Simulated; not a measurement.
# Bi2Se3 (R-3m): G0W0 levels on several kinds of atomic data

How far do the atomic datasets move the G0W0 levels of Bi2Se3 (R-3m)?

Method: G0W0 on PBE, plane waves, several kinds of atomic data.

### 1. Set-up

The structure is trigonal, space group R-3m (No. 166). The conventional cell has a = 4.191 Å, b = 4.191 Å, c = 29.929 Å, α = 90.00°, β = 90.00°, γ = 120.00°. Nearest to Bi lie 6 Se at 2.89 to 3.11 Å. Nearest to Se lie 6 Bi at 3.11 Å. Se has 3 Bi at 2.89 Å nearest. Farther neighbours and most contacts between anions are not listed.

The cell and positions are those that the Materials Project relaxed with its own functionals (PBE, PBE+U or r2SCAN), kept fixed. Spin-orbit coupling is left out unless a step names it.

### 2. PAW set soft_1 data

Now the one-shot GW correction: screening in the RPA, then the self-energy of the levels asked for. This step takes PAW set soft_1 files.

This step: G0W0 on PBE, plane waves, PAW; PAW set soft_1.

input.yaml reads:

```yaml
crystal:
  lattice:
    - [2.0956832629, 1.209943296, 9.9762290674]
    - [-2.0956832629, 1.209943296, 9.9762290674]
    - [0.0, -2.419886592, 9.9762290674]
  atoms:
    - { symbol: Bi, position: [0.398435, 0.398435, 0.398435] }
    - { symbol: Bi, position: [0.601565, 0.601565, 0.601565] }
    - { symbol: Se, position: [0.0, 0.0, 0.0] }
    - { symbol: Se, position: [0.215715, 0.215715, 0.215715] }
    - { symbol: Se, position: [0.784285, 0.784285, 0.784285] }
kpoints:
  mp_grid: { grid: [4, 4, 4] }
hamiltonian:
  xc: pbe
  pseudopotentials: { kind: paw, paw: { folder: soft_1 } }
scf:
  occupations: { method: fixed }
gw:
  n_empty_bands: 633
  ecut_chi: 150.0
  qp_bands: [v6, c3]
  qp_kpoints: [[0, 0, 0]]
  screening: { model: contour_deformation }
```

Started as:

```sh
dft run input.yaml --threads 3 --pin off --max-ram 92160MiB --backend cuda --events-out ev --progress --plain --runs-dir out --devices 1 --max-vram 13GiB
```

Numbers of over 12 decimals in the logs are rounded to 6 here.

The log of the run:

```text
GPUs: using 1 of 1 available (devices: 1).
Engine: dft, x86_64-unknown-linux-gnu
Pseudopotentials: kind: paw
Pseudopotential: Bi, paw, valence charge 15, recommended cutoff 420 eV (normal), soft_1/Bi.paw
Pseudopotential: Se, paw, valence charge 16, recommended cutoff 420 eV (normal), soft_1/Se.paw
Functional definition: PBE
  parameter kappa = 0.804
  parameter beta = 0.066725
  exchange = pbe_x(kappa = kappa, mu = beta*pi^2/3)
  correlation = pbe_c(beta = beta)
device memory: the entry about to start is reckoned to put 4.7 GiB on a device that reports 52.8 GiB free (of which the cap on the GPU budget leaves the run 13.0 GiB)
GPU FFT provider: cuFFT
GPU libraries: cuBLAS 13.8.2, cuFFT 12.4.0, cuSOLVER 12.3.4
Crystal: 5 atoms, lattice volume = 151.778 Å³
Basis set: ecut = 420 eV, 2901 PW (Γ)
Bands: 47, of which v1, the nominal top of the filled ones, is band 39 counted from 1 (38 counted from 0)
Symmetry: 12 space group operations
Space group: R-3m (ITA 166), of the structure as read, at distance tolerance 5.3e-5 Å
k-points: 13 of 64
Non-local potential: Bi, projectors of the file, l = 0: 2, l = 1: 2, l = 2: 2, l = 3: 1
Non-local potential: Se, projectors of the file, l = 0: 2, l = 1: 2, l = 2: 3, l = 3: 1
PAW form: soft (Blöchl's): semilocal exchange-correlation on the pseudo side does not see the compensation charge
PAW one-centre angular grid: Bi, 590 points (default); XC on 64 Gauss nodes
PAW one-centre angular grid: Se, 590 points (default); XC on 64 Gauss nodes
Initial density: superposition of atomic densities (chi_scale 0.1, normalization cell, long waves kept (reshape's long-wave potential 0.42 eV rms))
Initial wavefunctions: pseudopotential atomic-orbital guess
GPU buffer pool allocated for 373248 grid points (all kernels)
GPU transforms: local potential and band sums: pruned to the plane-wave sphere, on 72×72×72
Functional: x = pbe(κ = 0.804, μ = 0.219515), c = pbe(β = 0.066725)
SCF iter   1: F=—  HF=-41208.288328 eV  |F-HF|=—  |Δ(HF+E_count)|=         —  Δρ=2.79e-2  dr2=5.14e0  ethr=3.10e-3  ⟨swp⟩=4.9  Hψ=2008  notcnv=0  defer=67
preconditioner: auto → Resta (q_TF=auto, 2.442 Å⁻¹)  ε∞=4.1  [insulator: Δε(μ)=0.021 eV  Ē_g=9.125 eV  n_scr=42 (ndim 8)  ℏωp=15.9 eV  f_vac=0.046  ε∞_Penn≈4.1]
SCF iter   2: F=—  HF=-41207.832630 eV  |F-HF|=—  |Δ(HF+E_count)|=   4.56e-1  Δρ=1.74e-2  dr2=1.13e0  ethr=3.10e-3  ⟨swp⟩=3.0  Hψ=877  notcnv=0  defer=67
SCF iter   3: F=—  HF=-41207.701680 eV  |F-HF|=—  |Δ(HF+E_count)|=   1.31e-1  Δρ=1.00e-2  dr2=1.17e-1  ethr=1.45e-3  ⟨swp⟩=2.3  Hψ=659  notcnv=0  defer=71
SCF iter   4: F=—  HF=-41207.699423 eV  |F-HF|=—  |Δ(HF+E_count)|=   2.26e-3  Δρ=1.69e-3  dr2=7.67e-3  ethr=1.50e-4  ⟨swp⟩=2.1  Hψ=1105  notcnv=0  defer=73
SCF iter   5: F=—  HF=-41207.696854 eV  |F-HF|=—  |Δ(HF+E_count)|=   2.57e-3  Δρ=8.89e-4  dr2=2.32e-3  ethr=9.84e-6  ⟨swp⟩=2.0  Hψ=1127  notcnv=0  defer=75
SCF iter   6: F=—  HF=-41207.697360 eV  |F-HF|=—  |Δ(HF+E_count)|=   5.07e-4  Δρ=2.37e-4  dr2=2.40e-4  ethr=2.97e-6  ⟨swp⟩=2.0  Hψ=728  notcnv=0  defer=75
SCF iter   7: F=—  HF=-41207.697458 eV  |F-HF|=—  |Δ(HF+E_count)|=   9.80e-5  Δρ=1.00e-4  dr2=4.43e-5  ethr=3.08e-7  ⟨swp⟩=2.0  Hψ=1097  notcnv=0  defer=25
SCF iter   8: F=—  HF=-41207.697470 eV  |F-HF|=—  |Δ(HF+E_count)|=   1.19e-5  Δρ=3.20e-5  dr2=2.33e-6  ethr=5.68e-8  ⟨swp⟩=2.0  Hψ=1104  notcnv=0  defer=20
SCF iter   9: F=—  HF=-41207.697477 eV  |F-HF|=—  |Δ(HF+E_count)|=   6.25e-6  Δρ=1.30e-5  dr2=6.81e-7  ethr=2.99e-9  ⟨swp⟩=2.0  Hψ=1098  notcnv=0  defer=20
SCF iter  10: F=-41207.697477 eV  HF=-41207.697477 eV  |F-HF|=4.14e-8  |Δ(HF+E_count)|=   8.79e-7  Δρ=2.30e-6  dr2=1.40e-8  ethr=1.28e-10  ⟨swp⟩=9.2  Hψ=2564  notcnv=0
SCF 1 converged in 10 iterations: F = -41207.697477 eV  dr2 = 1.40e-8
[...]
device memory: the entry about to start is reckoned to put 5.8 GiB (of the 5.9 GiB reckoned in all, the device holds 0.1 GiB already) on a device that reports 52.6 GiB free (of which the cap on the GPU budget leaves the run 13.0 GiB)
NSCF: frozen V_eff on 13 k-points
[...]
device memory: the entry about to start is reckoned to put 6.0 GiB on a device that reports 52.6 GiB free (of which the cap on the GPU budget leaves the run 13.0 GiB)
NSCF: frozen V_eff on 13 k-points
G₀W₀ screening: q 1/13
[... further progress lines ...]
device memory: the entry about to start is reckoned to put 1.4 GiB on a device that reports 53.8 GiB free (of which the cap on the GPU budget leaves the run 13.0 GiB)
NSCF: frozen V_eff on 1 k-points
device memory: the entry about to start is reckoned to put 1.4 GiB on a device that reports 53.7 GiB free (of which the cap on the GPU budget leaves the run 13.0 GiB)
NSCF: frozen V_eff on 1 k-points
device memory: the entry about to start is reckoned to put 1.4 GiB on a device that reports 53.4 GiB free (of which the cap on the GPU budget leaves the run 13.0 GiB)
NSCF: frozen V_eff on 1 k-points
SCF converged after 10 iterations
Free energy (F): -41207.697477 eV
Harris-Foulkes:  -41207.697477 eV  (|F-HF|=4.14e-8)
Internal energy: -41207.697477 eV  (E = F + TS)
E sigma→0 (E₀):  -41207.697477 eV
Fermi energy:    7.685369 eV
--- Per-component energies (eV) ---
  E_band       = -1423.903061
  E_kinetic    = 832.499790
  E_local      = -11141.385237  (includes V_loc(G=0)·N_el)
  E_nonlocal   = -244.976057
  E_hartree    = 5405.630500
  E_xc         = -559.076279
  E_vxc        = -533.372345  (∫ρ·V_xc dr)
  E_paw        = -27712.813033  (= ΣΔE_a)
  E_vpaw       = -1147.928405  (= ΣTr[D̂ρ^β])
  E_aug_tail   = -0.000663  (compensation charges beyond the density's cutoff)
  E_ewald      = -7787.576498
  E_smearing   = -0.000000  (= −TS)
  E_closure    = 0.000000  (closes the sum)
  Σ components = -41207.697477   (vs F -41207.697477, Δ=0.00e0)
--- Band table (eV; the first three rows and the last of 13) ---
  k-point 0: bands = [... 35 lower, 6.2254, 6.7433, 6.7433, 7.6854, 8.1305, 9.3667, 9.3667, 9.9671, ... 4 higher]
  k-point 1: bands = [... 35 lower, 6.2234, 6.6826, 6.7267, 7.3112, 9.0463, 9.8519, 10.0360, 10.6028, ... 4 higher]
  k-point 2: bands = [... 35 lower, 5.2136, 6.0380, 6.6799, 7.1812, 8.8027, 9.9270, 10.7674, 10.8559, ... 4 higher]
  k-point 12: bands = [... 35 lower, 6.4407, 6.6465, 6.6465, 7.3480, 8.4014, 9.5371, 9.5371, 9.8984, ... 4 higher]
--- G₀W₀: contour deformation, 8 samples at zero and on the imaginary axis and 1 off it, 64 q-points, 633 empty bands' worth ---
  eigenvalues of the whole cell's RPA ε∞ on this k-mesh (on a slab, of 1 + 4πα/V) = 15.0418, 19.3061, 19.3061; static W/v taken at q = 0 is 0.041871
  `?` marks the rows in doubt; gw_qp.tsv's column doubts and the gw_qp event give each row's grounds
    ik  band        ε_KS         Σx   Σc(E_QP)       V_xc       Z   E_QP_lin       E_QP  E_QP is
     0    34      6.1161   -16.8382     2.0656   -14.3095  0.7148     5.6026     5.6531  root ?
     0    35      6.2254   -16.8732     1.9263   -14.4824  0.7101     5.7170     5.7608  root
     0    36      6.2254   -16.8732     1.9263   -14.4824  0.7101     5.7170     5.7608  root
     0    37      6.7433   -17.0069     1.7695   -14.7639  0.7256     6.2129     6.2698  root ?
     0    38      6.7433   -17.0069     1.7695   -14.7639  0.7256     6.2129     6.2698  root ?
     0    39      7.6854   -16.3301     0.5852   -15.2961  0.7408     7.2525     7.2365  root ?
     0    40      8.1305    -9.6512    -3.0670   -12.6192  0.7781     8.0316     8.0316  root
     0    41      9.3667    -9.9028    -3.4094   -13.2739  0.7616     9.3284     9.3284  root
     0    42      9.3667    -9.9028    -3.4094   -13.2739  0.7616     9.3284     9.3284  root
```

Elapsed: 55 s, on 1 × NVIDIA H100 80GB HBM3 (shared by 6 runs) with 3 threads of AMD EPYC 7R13 (Zen 3), shared host; peak memory 1.9 GiB; 95 s of CPU time.

In the SCF lines HF is the Harris–Foulkes energy and dr2 the Hartree energy of the density residual, in eV; the loop may stop once dr2 is under the threshold and the program's other checks hold. Hψ counts applications of the Hamiltonian.

Numbers from this step:

```
bands summed                                 : 672
RPA ε∞ on this mesh (eigenvalues)            : 15.04, 19.31, 19.31
plane waves in the screening matrix          : 619
q-points in the mesh                         : 64
least direct G0W0 gap on the computed points : 0.7951 eV
```

### 3. Hard PAW data

This step: G0W0 on PBE, plane waves, PAW.

input.yaml, as its differences from that of step 2:

```diff
@@ -15,3 +15,3 @@
   xc: pbe
-  pseudopotentials: { kind: paw, paw: { folder: soft_1 } }
+  pseudopotentials: { kind: paw, source: dft }
 scf:
```

The log of the run:

```text
GPUs: using 1 of 1 available (devices: 1).
[...]
GPU FFT provider: cuFFT
GPU libraries: cuBLAS 13.8.2, cuFFT 12.4.0, cuSOLVER 12.3.4
Crystal: 5 atoms, lattice volume = 151.778 Å³
Basis set: ecut = 580 eV, 4845 PW (Γ)
Bands: 57, of which v1, the nominal top of the filled ones, is band 47 counted from 1 (46 counted from 0)
[... 1 set-up line left out ...]
[...]
k-points: 13 of 64
[...]
GPU buffer pool allocated for 531441 grid points (all kernels)
[...]
SCF iter   1: F=—  HF=-48557.683381 eV  |F-HF|=—  |Δ(HF+E_count)|=         —  Δρ=4.06e-2  dr2=1.04e1  ethr=3.10e-3  ⟨swp⟩=4.9  Hψ=2170  notcnv=0  defer=89
[...]
SCF iter  10: F=-48556.277800 eV  HF=-48556.277800 eV  |F-HF|=1.38e-7  |Δ(HF+E_count)|=   7.17e-7  Δρ=5.34e-6  dr2=6.42e-8  ethr=1.06e-10  ⟨swp⟩=9.7  Hψ=3373  notcnv=0
SCF 1 converged in 10 iterations: F = -48556.277800 eV  dr2 = 6.42e-8
[...]
NSCF: frozen V_eff on 13 k-points
[...]
G₀W₀ screening: q 1/13
[... further progress lines ...]
[...]
SCF converged after 10 iterations
Free energy (F): -48556.277800 eV
[...]
Internal energy: -48556.277800 eV  (E = F + TS)
E sigma→0 (E₀):  -48556.277800 eV
Fermi energy:    8.898066 eV
[...]
--- Band table (eV; the first three rows and the last of 13) ---
  k-point 0: bands = [... 43 lower, 7.4371, 7.9546, 7.9546, 8.8981, 9.3435, 10.5803, 10.5803, 11.1807, ... 6 higher]
  k-point 1: bands = [... 43 lower, 7.4357, 7.8936, 7.9380, 8.5240, 10.2597, 11.0663, 11.2499, 11.8165, ... 6 higher]
  k-point 2: bands = [... 43 lower, 6.4253, 7.2495, 7.8913, 8.3935, 10.0160, 11.1403, 11.9810, 12.0689, ... 6 higher]
  k-point 12: bands = [... 43 lower, 7.6548, 7.8578, 7.8578, 8.5595, 9.6148, 10.7508, 10.7508, 11.1120, ... 6 higher]
[...]
bands read: the sum over 680 bands ends inside a degenerate multiplet in 1 slot, whose members it reads at an even weight; the widest, k=0: bands 680 to 681 (counted from 1) at 1/2 each
[...]
0    42      7.3278   -16.8368     2.0613   -14.3072  0.7151     6.8019     6.8595  root ?
     0    43      7.4371   -16.8704     1.9203   -14.4788  0.7103     6.9196     6.9658  root
     0    44      7.4371   -16.8704     1.9203   -14.4788  0.7103     6.9196     6.9658  root
     0    45      7.9546   -17.0016     1.7694   -14.7578  0.7257     7.4196     7.4803  root ?
     0    46      7.9546   -17.0016     1.7694   -14.7578  0.7257     7.4196     7.4803  root ?
     0    47      8.8981   -16.3246     0.5854   -15.2911  0.7410     8.4771     8.4500  root ?
     0    48      9.3435    -9.6442    -3.0823   -12.6107  0.7783     9.2276     9.2277  root
     0    49     10.5803    -9.8984    -3.4299   -13.2697  0.7617    10.5217    10.5216  root
     0    50     10.5803    -9.8984    -3.4299   -13.2697  0.7617    10.5217    10.5216  root
```

It took 85 s on 1 × NVIDIA H100 80GB HBM3 (shared by 6 runs) with 3 threads; peak memory 2.2 GiB.

Numbers from this step:

```yaml
bands_summed: 680
rpa_eps_infinity_on_this_mesh_eigenvalues: 15.03, 19.28, 19.28
plane_waves_in_the_screening_matrix: 619
q_points_in_the_mesh: 64
least_direct_g0w0_gap_on_the_computed_points: 0.7777 eV
```

### 4. Norm-conserving data

This step: G0W0 on PBE, plane waves, norm-conserving pseudopotentials.

input.yaml, as its differences from that of step 3:

```diff
@@ -15,3 +15,3 @@
   xc: pbe
-  pseudopotentials: { kind: paw, source: dft }
+  pseudopotentials: { kind: nc }
 scf:
```

The log of the run:

```text
GPUs: using 1 of 1 available (devices: 1).
[...]
GPU FFT provider: cuFFT
GPU libraries: cuBLAS 13.8.2, cuFFT 12.4.0, cuSOLVER 12.3.4
Crystal: 5 atoms, lattice volume = 151.778 Å³
Basis set: ecut = 1170.089609 eV, 13747 PW (Γ)
Bands: 47, of which v1, the nominal top of the filled ones, is band 39 counted from 1 (38 counted from 0)
[... 1 set-up line left out ...]
[...]
k-points: 13 of 64
[...]
0    38      7.2694   -16.9965     1.7725   -14.7598  0.7258     6.7516     6.8052  root ?
     0    39      8.2120   -16.3168     0.5836   -15.2955  0.7410     7.8094     7.7743  root ?
     0    40      8.6476    -9.6663    -3.0477   -12.6303  0.7784     8.5639     8.5640  root
     0    41      9.8822    -9.9146    -3.3984   -13.2902  0.7615     9.8595     9.8595  root
     0    42      9.8822    -9.9146    -3.3984   -13.2902  0.7615     9.8595     9.8595  root
[key lines of the parts left out:]
SCF converged after 9 iterations
Free energy (F): -14350.788772 eV
Fermi energy:    8.211999 eV
```

The job ended after 2 min (1 × NVIDIA H100 80GB HBM3 (shared by 6 runs) with 3 threads; peak memory 4 GiB; 3.7 min of CPU time).

This step gave:

```
bands summed                                 : 672
RPA ε∞ on this mesh (eigenvalues)            : 15.36, 19.46, 19.46
plane waves in the screening matrix          : 619
least direct G0W0 gap on the computed points : 0.7897 eV
```

### 5. The levels at Γ

PBE levels at Γ, in eV from the top filled level at Γ, which need not be the valence top:

| band | PAW set soft_1 | hard PAW | norm-conserving |
| --- | --- | --- | --- |
| v6 | -1.569 | -1.570 | -1.573 |
| v5 | -1.460 | -1.461 | -1.462 |
| v4 | -1.460 | -1.461 | -1.462 |
| v3 | -0.942 | -0.943 | -0.943 |
| v2 | -0.942 | -0.943 | -0.943 |
| v1 | 0.000 | 0.000 | 0.000 |
| c1 | 0.445 | 0.445 | 0.436 |
| c2 | 1.681 | 1.682 | 1.670 |
| c3 | 1.681 | 1.682 | 1.670 |

G0W0 levels at Γ, in eV from the top filled level at Γ, which need not be the valence top:

| band | PAW set soft_1 | hard PAW | norm-conserving |
| --- | --- | --- | --- |
| v6 | -1.583 | -1.590 | -1.587 |
| v5 | -1.476 | -1.484 | -1.478 |
| v4 | -1.476 | -1.484 | -1.478 |
| v3 | -0.967 | -0.970 | -0.969 |
| v2 | -0.967 | -0.970 | -0.969 |
| v1 | 0.000 | 0.000 | 0.000 |
| c1 | 0.795 | 0.778 | 0.790 |
| c2 | 2.092 | 2.072 | 2.085 |
| c3 | 2.092 | 2.072 | 2.085 |

Times are wall times on 1 × NVIDIA H100 80GB HBM3 (shared by 6 runs) with 3 threads of AMD EPYC 7R13 (Zen 3), shared host, good to a factor of about two.

| data | cutoff (eV) | plane waves | electrons | time | host memory (GiB) |
| --- | --- | --- | --- | --- | --- |
| PAW set soft_1 | 420 | 2901 | 78.0 | 55 s | 1.9 |
| hard PAW | 580 | 4845 | 94.0 | 85 s | 2.2 |
| norm-conserving | 1170 | 13747 | 78.0 | 2 min | 4.0 |

### 6. Outcome

| Item | Value |
| --- | --- |
| PAW set soft_1 | direct gap at Γ 0.80 eV (start 0.45 eV) |
| hard PAW | direct gap at Γ 0.78 eV (start 0.45 eV) |
| norm-conserving | direct gap at Γ 0.79 eV (start 0.44 eV) |
| settings | 4×4×4 mesh, 633 empty bands, screening to 150 eV |

Against the hard PAW run, the direct G0W0 gap at Γ differs by +0.02 eV (PAW set soft_1) and +0.01 eV (norm-conserving), and the starting gap by −0.0003 and −0.01 eV. The largest difference in any level is +0.02 eV, for c2 on PAW set soft_1 data. All runs share mesh, empty bands and screening cutoff, which are modest; harder data converge more slowly in bands, so part of the differences is basis error. Where an edge is built on 6p states of lead, bismuth or thallium, scalar-relativistic gaps usually stand too wide, by a few tenths to over one eV. The many-body steps are scalar-relativistic: spin-orbit coupling is not in them.

[Paths, hosts, dates, memory and timing lines, banners, echoed tables and standing remarks are left out of the program output.]

[Logs are printed without paths, hosts, clocks, repeated set-up lines and the standing remarks that a program may print on its own settings, such as how far it seeks lower states.]

[Runs of the session that timed out or met a known fault of the program may be left out.]

[Cells called generated may have been cut or substituted from an entry of the Crystallography Open Database or the Materials Project.]

[Hosts, paths, dates, database ids (printed as entryN), source tags and the programs' standing remarks are cut or masked in the printed files.]
